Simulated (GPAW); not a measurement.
Planning a run of GPAW 26.7.0 on In2O3 (R-3c). The input:

```python
import json
import numpy as np
from gpaw.mpi import world
from ase import Atoms
from gpaw import GPAW, PW, FermiDirac

atoms = Atoms(['In', 'In', 'In', 'In', 'O', 'O', 'O', 'O', 'O', 'O'],
    cell=[[2.7435000000, 1.5839604635, 4.8366666667],
      [-2.7435000000, 1.5839604635, 4.8366666667],
      [0.0000000000, -3.1679209270, 4.8366666667]],
    scaled_positions=[[0.3573100000, 0.3573100000, 0.3573100000],
      [0.1426900000, 0.1426900000, 0.1426900000],
      [0.6426900000, 0.6426900000, 0.6426900000],
      [0.8573100000, 0.8573100000, 0.8573100000],
      [0.5480000000, 0.9520000000, 0.2500000000],
      [0.2500000000, 0.5480000000, 0.9520000000],
      [0.9520000000, 0.2500000000, 0.5480000000],
      [0.4520000000, 0.0480000000, 0.7500000000],
      [0.7500000000, 0.4520000000, 0.0480000000],
      [0.0480000000, 0.7500000000, 0.4520000000]],
    pbc=(True, True, True))
calc = GPAW(mode=PW(600),
    xc='LDA',
    kpts={'size': (6, 6, 6), 'gamma': True},
    occupations=FermiDirac(0.001),
    nbands=-11,
    convergence={'density': 1e-6, 'bands': -3},
    maxiter=100,
    txt='gs.txt')
atoms.calc = calc
res = {'energy': atoms.get_potential_energy()}
kpts = calc.get_ibz_k_points()
res['kpts'] = kpts
res['eigenvalues'] = [calc.get_eigenvalues(kpt=k) for k in range(len(kpts))]
res['n_electrons'] = calc.get_number_of_electrons()
calc.write('gs.gpw')

if world.rank == 0:
    with open('result.json', 'w') as f:
        json.dump(res, f, default=lambda x: x.tolist())
```

```sh
mpirun -n 8 gpaw python run.py
```

Q: Estimate wall time and host memory on 8 MPI ranks of Arm Neoverse V2, shared host.

It took 64 s; on shared hardware allow 32 s to 2.1 min. Peak host memory was 2.2 GiB.

[Paths, hosts, dates, memory and timing lines, banners, echoed tables and standing remarks are left out of the program output.]

[Logs are printed without paths, hosts, clocks, repeated set-up lines and the standing remarks that a program may print on its own settings, such as how far it seeks lower states.]

[Runs of the session that timed out or met a known fault of the program may be left out.]

[Hosts, paths, dates, database ids (printed as entryN), source tags and the programs' standing remarks are cut or masked in the printed files.]
